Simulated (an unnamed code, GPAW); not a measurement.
**Accuracy in the optics of HgH2S2 (model structure)**

Aim: to see which settings the spectrum of HgH2S2 (model structure) depends on. The structure is a model built here, which may or may not match a known phase. It was built so: All Cd replaced by Hg and O replaced by S in the P-3m1 structure of CdH2O2. The cell is first relaxed with the unnamed code.

Main program and level: GPAW 26.7.0; DFT, PBE, plane-wave PAW (GPAW data sets), scalar-relativistic, RPA, optical limit.

This is a report of a sequence of runs, with most program output left out.

### Step 1. Set-up

It takes space group P-3m1 (No. 164, trigonal). The conventional cell has a = 4.133 Å, b = 4.133 Å, c = 5.459 Å, α = 90.00°, β = 90.00°, γ = 120.00°. Hg has 6 S at 2.72 Å nearest. Nearest to S lie 1 H at 1.14 Å and 3 Hg at 2.72 Å. Nearest to H lie 1 S at 1.14 Å. All Cd replaced by Hg and O replaced by S in the P-3m1 structure of CdH2O2. Farther neighbours and most contacts between anions are not listed.

### Step 2. Relaxation

Spectra hang on bond lengths, so the cell is first brought to its minimum.

This step: DFT, PBE, plane-wave PAW, default files, scalar-relativistic, relaxation (unnamed code).

input.yaml reads:

```yaml
crystal:
  lattice:
    - [4.13334325, 0.0, 0.0]
    - [-2.06667162, 3.57958026, 0.0]
    - [0.0, 0.0, 5.45893482]
  atoms:
    - { symbol: Hg, position: [0.0, 0.0, 0.0] }
    - { symbol: S, position: [0.33333333, 0.66666667, 0.240628] }
    - { symbol: S, position: [0.66666667, 0.33333333, 0.759372] }
    - { symbol: H, position: [0.33333333, 0.66666667, 0.44903928] }
    - { symbol: H, position: [0.66666667, 0.33333333, 0.55096072] }
kpoints:
  mp_grid: { grid: [6, 6, 4] }
scf:
  occupations: { method: fermi_dirac, width: 0.05 }
hamiltonian:
  xc: pbe
output:
  forces: true
  stress: true
  write_density: true
  write_potential: true
  elf: true
  volumetric_format: npy
relax:
  f_tol: 0.02
  max_steps: 50
  cell: {}
```

Launch:

```sh
> dft run input.yaml --threads 1 --pin off --max-ram 4096MiB --backend cpu --events-out ev --progress --plain --runs-dir out
```

Wall time 25 s (1 thread of Arm Neoverse V2, shared host); peak memory 0.38 GiB.

Relaxation path:

| step | energy less that of the first step (eV) | largest force component (eV/Å) | pressure (GPa) | volume (Å³) |
| --- | --- | --- | --- | --- |
| 1 | 0.0000 | 9.6380 | 17.79 | 80.77 |
| 2 | -1.4874 | 3.5006 | 5.88 | 91.60 |
| 3 | -1.7017 | 1.4967 | -0.93 | 94.10 |
| 4 | -1.8497 | 0.3616 | -0.37 | 97.35 |
| 5 | -1.8589 | 0.0694 | -0.04 | 96.55 |
| 6 | -1.8606 | 0.0194 | 0.01 | 95.95 |
| 7 | -1.8607 | 0.0131 | 0.01 | 96.01 |
| 8 | -1.8607 | 0.0037 | 0.01 | 96.23 |
| 9* | -1.8694 | 0.0091 | 0.05 | 96.23 |
| 10 | -1.8695 | 0.0078 | 0.04 | 97.02 |
| 11 | -1.8694 | 0.0014 | -0.01 | 97.65 |
| 12* | -1.8699 | 0.0015 | -0.01 | 97.65 |

Relaxation steps marked * repeat the geometry before them on a plane-wave basis chosen anew for their cell, so energy and pressure can jump there.

The run keeps the 12 symmetry operations that it works with, so distortions that break them were not tested.

| conventional cell, symmetrised | before | after | change |
| --- | --- | --- | --- |
| a (Å) | 4.133 | 4.303 | +4.1 % |
| b (Å) | 4.133 | 4.303 | +4.1 % |
| c (Å) | 5.459 | 6.089 | +11.5 % |
| volume (Å³/atom) | 16.15 | 19.53 | +20.9 % |

The atoms that moved most (Å, as changes of fractional coordinates times the final cell):

| atom | dx | dy | dz | length |
| --- | --- | --- | --- | --- |
| S3 | 0.000 | 0.000 | 0.209 | 0.209 |
| S2 | 0.000 | 0.000 | -0.209 | 0.209 |
| H5 | 0.000 | 0.000 | 0.119 | 0.119 |
| H4 | 0.000 | 0.000 | -0.119 | 0.119 |

The relaxed structure:

```
Hg S H
1.0
     4.30308    0.00000    0.00000
    -2.15154    3.72658    0.00000
     0.00000    0.00000    6.08923
Hg S H
1 2 2
Direct
  0.00000 0.00000 0.00000
  0.33333 0.66667 0.20628
  0.66667 0.33333 0.79372
  0.33333 0.66667 0.42947
  0.66667 0.33333 0.57053
```

The relaxation ends with a largest force component of 0.0015 eV/Å and a pressure of -0.01 GPa.

### Step 3. Ground state

First the ground state: is it a metal or has it a gap?

This step: DFT, PBE, plane-wave PAW (GPAW data sets), scalar-relativistic, ground state (GPAW 26.7.0).

gs.py reads:

```python
from ase import Atoms
from ase.dft.bandgap import bandgap
from gpaw import GPAW, PW, FermiDirac

atoms = Atoms(['Hg', 'S', 'S', 'H', 'H'],
              cell=[[4.30308076, 0.00000000, 0.00000000],
                    [-2.15154038, 3.72657726, 0.00000000],
                    [0.00000000, 0.00000000, 6.08922857]],
              scaled_positions=[[1.00000000, 1.00000000, 0.00000000],
                                [0.33333333, 0.66666667, 0.20627586],
                                [0.66666667, 0.33333333, 0.79372414],
                                [0.33333333, 0.66666667, 0.42946518],
                                [0.66666667, 0.33333333, 0.57053482]],
              pbc=[True, True, True])
atoms.calc = GPAW(mode=PW(450), xc='PBE', kpts={'size': (6, 6, 4), 'gamma': True},
                  occupations=FermiDirac(0.05), maxiter=150, txt='gs.txt')
print('energy (eV)', atoms.get_potential_energy())
print('Fermi level (eV)', atoms.calc.get_fermi_level())
print('valence electrons', atoms.calc.get_number_of_electrons())
print('gap (eV)', bandgap(atoms.calc, output=None)[0])
print('direct gap (eV)', bandgap(atoms.calc, direct=True, output=None)[0])
atoms.calc.write('gs.gpw')
```

Launch:

```sh
> OMP_NUM_THREADS=1 python gs.py
```

Numbers from this step:

| Property | Result |
| --- | --- |
| energy | -15.97 eV |
| Fermi energy | 2.346 eV |
| gap on the k-mesh | 0.5456 eV |
| direct gap on the mesh | 0.8973 eV |
| electrons | 32 |

There is a gap, 0.55 eV on this mesh (points off the mesh can give less), so no carriers' term is needed.

### Step 4. Bands for the response

The response needs many more empty bands than the density does.

This step: DFT, PBE, plane-wave PAW (GPAW data sets), scalar-relativistic, bands at fixed density (GPAW 26.7.0).

nscf.py reads:

```python
from ase.dft.bandgap import bandgap
from gpaw import GPAW, FermiDirac

calc = GPAW('gs.gpw').fixed_density(kpts={'size': (12, 12, 6), 'gamma': True}, nbands=55, convergence={'bands': 49},
                                    occupations=FermiDirac(0.001), txt='nscf.txt')
print('gap (eV)', bandgap(calc, output=None)[0])
print('direct gap (eV)', bandgap(calc, direct=True, output=None)[0])
print('top band over the Fermi level (eV)', min(calc.get_eigenvalues(kpt=k)[48] for k in range(len(calc.get_ibz_k_points()))) - calc.get_fermi_level())
calc.write('full.gpw', mode='all')
```

Launch:

```sh
> OMP_NUM_THREADS=1 python nscf.py
```

### Step 5. Dielectric function, RPA

Transitions between filled and empty bands, summed over the zone, give the optical response, so mesh, band count and broadening shape it.

The induced potential is part of this response.

This step: DFT, PBE, plane-wave PAW (GPAW data sets), scalar-relativistic, RPA, optical limit (GPAW 26.7.0).

df.py reads:

```python
from gpaw.response.df import DielectricFunction

df = DielectricFunction('full.gpw', frequencies={'type': 'nonlinear', 'domega0': 0.03, 'omega2': 8},
                        ecut=80,
                        eta=0.1,
                        nbands=49,
                        txt='df.txt')
for direction in ['x', 'z']:
    df.get_dielectric_function(xc='RPA', direction=direction, filename=f'df_{direction}.csv')
```

Launch:

```sh
> OMP_NUM_THREADS=1 python df.py
```

This step gave:

* electronic dielectric constant ε∞, mean over x, y and z (by symmetry where fewer were run): 5.329

The Im ε has structure finer than the step of the table below, so its rows give means over 1 eV, whole bins alone (the curve runs from 0 to 23.4 eV). Peaks (eV: height): E ∥ x 3.0: 4.21, 4.4: 9.74; E ∥ z 5.6: 4.31, 8.3: 3.83, 11.9: 3.23.

Sum at mesh points, not converged in k; values under the direct gap are tails of Lorentzian lines. Table of Im ε by photon energy; means over each step:

| photon energy (eV) | E ∥ x | E ∥ z |
| --- | --- | --- |
| 1 | 0.548 | 0.0309 |
| 2 | 2.59 | 0.249 |
| 3 | 3.50 | 0.535 |
| 4 | 7.00 | 0.799 |
| 5 | 5.39 | 2.81 |
| 6 | 2.67 | 3.48 |
| 7 | 3.20 | 2.66 |
| 8 | 2.70 | 3.56 |
| 9 | 1.95 | 2.58 |
| 10 | 1.62 | 2.16 |
| 11 | 1.58 | 2.38 |
| 12 | 1.23 | 2.75 |
| 13 | 1.33 | 1.84 |
| 14 | 0.906 | 1.36 |
| 15 | 0.647 | 0.838 |
| 16 | 0.754 | 0.836 |
| 17 | 0.664 | 0.760 |
| 18 | 0.577 | 0.740 |
| 19 | 0.459 | 0.508 |
| 20 | 0.397 | 0.406 |
| 21 | 0.359 | 0.347 |
| 22 | 0.401 | 0.308 |

### Step 6. ALDA kernel

The adiabatic LDA kernel adds short-range exchange and correlation to the response; in crystals it binds no excitons.

This step: DFT, PBE, plane-wave PAW (GPAW data sets), scalar-relativistic, linear-response TDDFT with the ALDA kernel, optical limit (GPAW 26.7.0).

df.py, as its differences from that of step 5:

```diff
@@ -7,3 +7,3 @@
                         txt='df.txt')
-for direction in ['x', 'z']:
-    df.get_dielectric_function(xc='RPA', direction=direction, filename=f'df_{direction}.csv')
+for direction in ['x']:
+    df.get_dielectric_function(xc='ALDA', direction=direction, filename=f'df_{direction}.csv')
```

Launch:

```sh
> OMP_NUM_THREADS=1 python df.py
```

This step gave:

- electronic dielectric constant ε∞ along x: 6.466

The Im ε has structure finer than the step of the table below, so its rows give means over 1 eV, whole bins alone (the curve runs from 0 to 23.4 eV). Peaks (eV: height): base run 3.0: 4.21, 4.4: 9.74; ALDA kernel 3.0: 4.58, 4.4: 10.1.

The runs together. Im ε against photon energy; means over each step:

| photon energy (eV) | base run | ALDA kernel |
| --- | --- | --- |
| 1 | 0.548 | 0.565 |
| 2 | 2.59 | 2.72 |
| 3 | 3.50 | 3.82 |
| 4 | 7.00 | 7.84 |
| 5 | 5.39 | 5.13 |
| 6 | 2.67 | 2.71 |
| 7 | 3.20 | 3.28 |
| 8 | 2.70 | 2.68 |
| 9 | 1.95 | 2.05 |
| 10 | 1.62 | 1.76 |
| 11 | 1.58 | 1.70 |
| 12 | 1.23 | 1.34 |
| 13 | 1.33 | 1.44 |
| 14 | 0.906 | 0.914 |
| 15 | 0.647 | 0.689 |
| 16 | 0.754 | 0.807 |
| 17 | 0.664 | 0.673 |
| 18 | 0.577 | 0.571 |
| 19 | 0.459 | 0.450 |
| 20 | 0.397 | 0.397 |
| 21 | 0.359 | 0.373 |
| 22 | 0.401 | 0.411 |

ε∞ along x goes from 6.20 to 6.47.

### Step 7. Local-field cutoff, 130 eV

Local fields come from the short-wavelength part of the response; the cutoff sets how many plane waves describe it.

This step: DFT, PBE, plane-wave PAW (GPAW data sets), scalar-relativistic, RPA, optical limit (GPAW 26.7.0).

df.py reads:

```python
from gpaw.response.df import DielectricFunction

df = DielectricFunction('full.gpw', frequencies={'type': 'nonlinear', 'domega0': 0.03, 'omega2': 8},
                        ecut=130,
                        eta=0.1,
                        nbands=49,
                        txt='df.txt')
for direction in ['z']:
    df.get_dielectric_function(xc='RPA', direction=direction, filename=f'df_{direction}.csv')
```

Launch:

```sh
> OMP_NUM_THREADS=1 python df.py
```

Read-outs, printed or worked out from the files:

- centre of weight of the main loss peak, E along z: 18.54 eV
- electronic dielectric constant ε∞ along z: 3.558

The Im ε has structure finer than the step of the table below, so its rows give means over 1 eV, whole bins alone (the curve runs from 0 to 23.4 eV). Peaks (eV: height): base run 5.6: 4.31, 8.3: 3.83, 11.9: 3.23; local-field cutoff, 130 eV 5.6: 4.25, 8.3: 3.78, 11.9: 3.20.

The runs together. Table of Im ε by photon energy; means over each step:

| photon energy (eV) | base run | local-field cutoff, 130 eV |
| --- | --- | --- |
| 1 | 0.0309 | 0.0308 |
| 2 | 0.249 | 0.248 |
| 3 | 0.535 | 0.532 |
| 4 | 0.799 | 0.791 |
| 5 | 2.81 | 2.78 |
| 6 | 3.48 | 3.45 |
| 7 | 2.66 | 2.62 |
| 8 | 3.56 | 3.50 |
| 9 | 2.58 | 2.56 |
| 10 | 2.16 | 2.14 |
| 11 | 2.38 | 2.35 |
| 12 | 2.75 | 2.74 |
| 13 | 1.84 | 1.84 |
| 14 | 1.36 | 1.37 |
| 15 | 0.838 | 0.842 |
| 16 | 0.836 | 0.837 |
| 17 | 0.760 | 0.764 |
| 18 | 0.740 | 0.748 |
| 19 | 0.508 | 0.515 |
| 20 | 0.406 | 0.410 |
| 21 | 0.347 | 0.349 |
| 22 | 0.308 | 0.311 |

ε∞ along z goes from 3.58 to 3.56.

### Step 8. One more variant

In this try the input is made faulty on purpose, to show what that does.

df.py reads:

```python
from gpaw.response.df import DielectricFunction

df = DielectricFunction('full.gpw', frequencies={'type': 'nonlinear', 'domega0': 0.03, 'omega2': 8},
                        ecut=80,
                        eta=0.1,
                        nbands=17,
                        txt='df.txt')
for direction in ['x']:
    df.get_dielectric_function(xc='RPA', direction=direction, filename=f'df_{direction}.csv')
```

Launch:

```sh
> OMP_NUM_THREADS=1 python df.py
```

The run finished. A setting was moved off its sound value on purpose, so it serves as a test and not as the result.

The fault put into the input: too few bands in the response.

The cure is to go back to the base run's input.

ε∞ along x goes from 6.20 to 3.93.

The Im ε has structure finer than the step of the table below, so its rows give means over 1 eV, whole bins alone (the curve runs from 0 to 23.4 eV). Peaks (eV: height): sound run 3.0: 4.21, 4.4: 9.74; this run 3.0: 3.93, 4.5: 5.99.

The runs together. The Im ε by photon energy; means over each step:

| photon energy (eV) | sound run | this run |
| --- | --- | --- |
| 1 | 0.548 | 0.513 |
| 2 | 2.59 | 2.39 |
| 3 | 3.50 | 3.11 |
| 4 | 7.00 | 4.35 |
| 5 | 5.39 | 2.71 |
| 6 | 2.67 | 0.581 |
| 7 | 3.20 | 0.452 |
| 8 | 2.70 | 0.539 |
| 9 | 1.95 | 0.144 |
| 10 | 1.62 | 0.0188 |
| 11 | 1.58 | 0.0103 |
| 12 | 1.23 | 0.00714 |
| 13 | 1.33 | 0.00575 |
| 14 | 0.906 | 0.00827 |
| 15 | 0.647 | 0.0652 |
| 16 | 0.754 | 0.0870 |
| 17 | 0.664 | 0.00444 |
| 18 | 0.577 | 0.00234 |
| 19 | 0.459 | 0.00167 |
| 20 | 0.397 | 0.00131 |
| 21 | 0.359 | 0.00107 |
| 22 | 0.401 | 8.9e-4 |

### Step 9. Fewer bands

Against step 5, at the same geometry, the band count changes.

How many empty bands does the window need?

df.py, as its differences from that of step 8:

```diff
@@ -5,3 +5,3 @@
                         eta=0.1,
-                        nbands=17,
+                        nbands=27,
                         txt='df.txt')
```

Launch:

```sh
> OMP_NUM_THREADS=1 python df.py
```

This step gave:

| Quantity | Value |
| --- | --- |
| electronic dielectric constant ε∞ along x | 6.117 |

The runs together. The Im ε by photon energy; read off at these points:

| photon energy (eV) | base run | fewer bands |
| --- | --- | --- |
| 0.00 | 0 | 0 |
| 0.50 | 0.0641 | 0.0636 |
| 1.00 | 0.328 | 0.327 |
| 1.50 | 1.45 | 1.44 |
| 2.00 | 2.54 | 2.52 |
| 2.50 | 3.90 | 3.88 |
| 3.00 | 4.17 | 4.13 |
| 3.50 | 4.28 | 4.20 |
| 4.00 | 6.77 | 6.59 |
| 4.42 | 9.73 | 9.64 |
| 4.50 | 9.46 | 9.44 |
| 5.00 | 4.17 | 4.24 |
| 5.50 | 3.05 | 3.07 |
| 6.00 | 2.39 | 2.37 |
| 6.50 | 2.82 | 2.75 |
| 7.00 | 3.32 | 3.28 |
| 7.50 | 3.21 | 3.17 |
| 7.67 | 3.48 | 3.49 |
| 8.00 | 2.42 | 2.45 |
| 8.50 | 2.10 | - |
| 9.00 | 1.92 | - |
| 9.50 | 1.67 | - |
| 10.00 | 1.59 | - |
| 10.50 | 1.81 | - |
| 11.00 | 1.64 | - |
| 11.50 | 1.33 | - |
| 12.00 | 1.23 | - |
| 12.50 | 1.30 | - |
| 13.00 | 1.37 | - |
| 13.50 | 1.18 | - |
| 14.00 | 0.915 | - |
| 14.50 | 0.755 | - |
| 15.00 | 0.614 | - |
| 15.50 | 0.715 | - |
| 16.00 | 0.754 | - |
| 16.50 | 0.669 | - |
| 17.00 | 0.675 | - |
| 17.50 | 0.624 | - |
| 18.00 | 0.583 | - |
| 18.50 | 0.498 | - |
| 19.00 | 0.460 | - |
| 19.50 | 0.421 | - |
| 20.00 | 0.399 | - |
| 20.50 | 0.355 | - |
| 21.00 | 0.357 | - |
| 21.50 | 0.378 | - |
| 22.00 | 0.401 | - |
| 22.50 | 0.405 | - |
| 23.00 | 0.368 | - |

ε∞ along x goes from 6.20 to 6.12.

### Step 10. Scissors of 1 eV

A scissors shift moves all empty bands up rigidly, as a cheap stand-in for the quasiparticle correction.

df.py, as its differences from that of step 9:

```diff
@@ -5,3 +5,4 @@
                         eta=0.1,
-                        nbands=27,
+                        nbands=49,
+                        eshift=1,
                         txt='df.txt')
```

Launch:

```sh
> OMP_NUM_THREADS=1 python df.py
```

This step gave:

| Item | Value |
| --- | --- |
| electronic dielectric constant ε∞ along x | 5.159 |
| main peak of Im epsilon, first axis | 5.426 eV |

The Im ε has structure finer than the step of the table below, so its rows give means over 0.5 eV, whole bins alone (the curve runs from 0 to 23.4 eV). Peaks (eV: height): base run 3.02: 4.21, 4.42: 9.74; scissors of 1 eV 4.02: 4.25, 5.42: 9.77.

The runs together. Table of Im ε by photon energy; means over each step:

| photon energy (eV) | base run | scissors of 1 eV |
| --- | --- | --- |
| 0.5 | 0.0679 | 0.0201 |
| 1.0 | 0.397 | 0.0466 |
| 1.5 | 1.45 | 0.0981 |
| 2.0 | 2.62 | 0.420 |
| 2.5 | 3.49 | 1.46 |
| 3.0 | 3.69 | 2.64 |
| 3.5 | 4.04 | 3.51 |
| 4.0 | 6.82 | 3.71 |
| 4.5 | 8.90 | 4.06 |
| 5.0 | 4.83 | 6.85 |
| 5.5 | 3.17 | 8.95 |
| 6.0 | 2.58 | 4.87 |
| 6.5 | 2.93 | 3.19 |
| 7.0 | 3.26 | 2.59 |
| 7.5 | 3.26 | 2.95 |
| 8.0 | 2.59 | 3.28 |
| 8.5 | 2.18 | 3.28 |
| 9.0 | 1.98 | 2.61 |
| 9.5 | 1.66 | 2.19 |
| 10.0 | 1.57 | 1.99 |
| 10.5 | 1.74 | 1.67 |
| 11.0 | 1.60 | 1.58 |
| 11.5 | 1.31 | 1.75 |
| 12.0 | 1.21 | 1.61 |
| 12.5 | 1.32 | 1.32 |
| 13.0 | 1.36 | 1.22 |
| 13.5 | 1.13 | 1.33 |
| 14.0 | 0.899 | 1.37 |
| 14.5 | 0.740 | 1.14 |
| 15.0 | 0.619 | 0.908 |
| 15.5 | 0.711 | 0.744 |
| 16.0 | 0.763 | 0.624 |
| 16.5 | 0.676 | 0.717 |
| 17.0 | 0.670 | 0.771 |
| 17.5 | 0.627 | 0.685 |
| 18.0 | 0.584 | 0.678 |
| 18.5 | 0.511 | 0.635 |
| 19.0 | 0.461 | 0.592 |
| 19.5 | 0.423 | 0.518 |
| 20.0 | 0.400 | 0.468 |
| 20.5 | 0.361 | 0.430 |
| 21.0 | 0.357 | 0.407 |
| 21.5 | 0.380 | 0.367 |
| 22.0 | 0.403 | 0.362 |
| 22.5 | 0.402 | 0.385 |
| 23.0 | 0.375 | 0.409 |

ε∞ along x goes from 6.20 to 5.16.

### Step 11. Runs side by side

Missteps, static runs and runs along another axis are left out of this table.

Results by setting:

| no. | run | electronic dielectric constant ε∞ along x |
| --- | --- | --- |
| 1 | dielectric function, RPA | 6.205 |
| 2 | ALDA kernel | 6.466 |
| 3 | fewer bands | 6.117 |
| 4 | scissors of 1 eV | 5.159 |

### Step 12. Summary of results

```json
{
  "electronic dielectric constant ε∞, mean over x, y and z (by symmetry where fewer were run) (RPA)": "5.33"
}
```

**Reading.** ε∞, missteps apart, moves most in “scissors of 1 eV, E ∥ x” (-17 %), “ALDA kernel, E ∥ x” (+4 %) and “fewer bands, E ∥ x” (-1 %). It changes by under 1 % in “local-field cutoff, 130 eV, E ∥ z”. On the mesh the gap is 0.55 eV and the least direct gap 0.90 eV, so on this mesh the band edges lie at different points. Across the runs of step 11 the electronic dielectric constant ε∞ along x runs from 5.16 (scissors of 1 eV) to 6.47 (ALDA kernel). In the base spectrum excitons and phonon-assisted transitions are missing; PBE gaps are as a rule too small, which pulls the onset down and ε∞ up, while the missing spin-orbit coupling works the other way with such heavy atoms. Spin-orbit coupling is left out although heavy atoms are present. The curves end at 23 eV, about where the summed bands run out. The cell grew by 21 % in the relaxation, which can come from the guessed start or, where layers or molecules are weakly bound, from the missing dispersion term; a larger cell lowers ε. In this version of GPAW the matrix elements of the optical limit are incomplete, which can lower ε − 1 by up to a tenth where first-row anions or d states rule, and shift it by more in d metals. In the base run the sum runs over mesh points 0.17 Å⁻¹ apart with no interpolation, so peaks are partly noise of the mesh; over so small a direct gap single mesh points weigh heavily, so ε∞, n and their changes from run to run can be far off.

[Machine, clock and banner lines and Python warnings are left out of the logs.]

[Logs are printed without paths, hosts, clocks, repeated set-up lines and the standing remarks that a program may print on its own settings, such as how far it seeks lower states.]

[Hosts, paths, dates, database ids (printed as entryN), source tags and the programs' standing remarks are cut or masked in the printed files.]
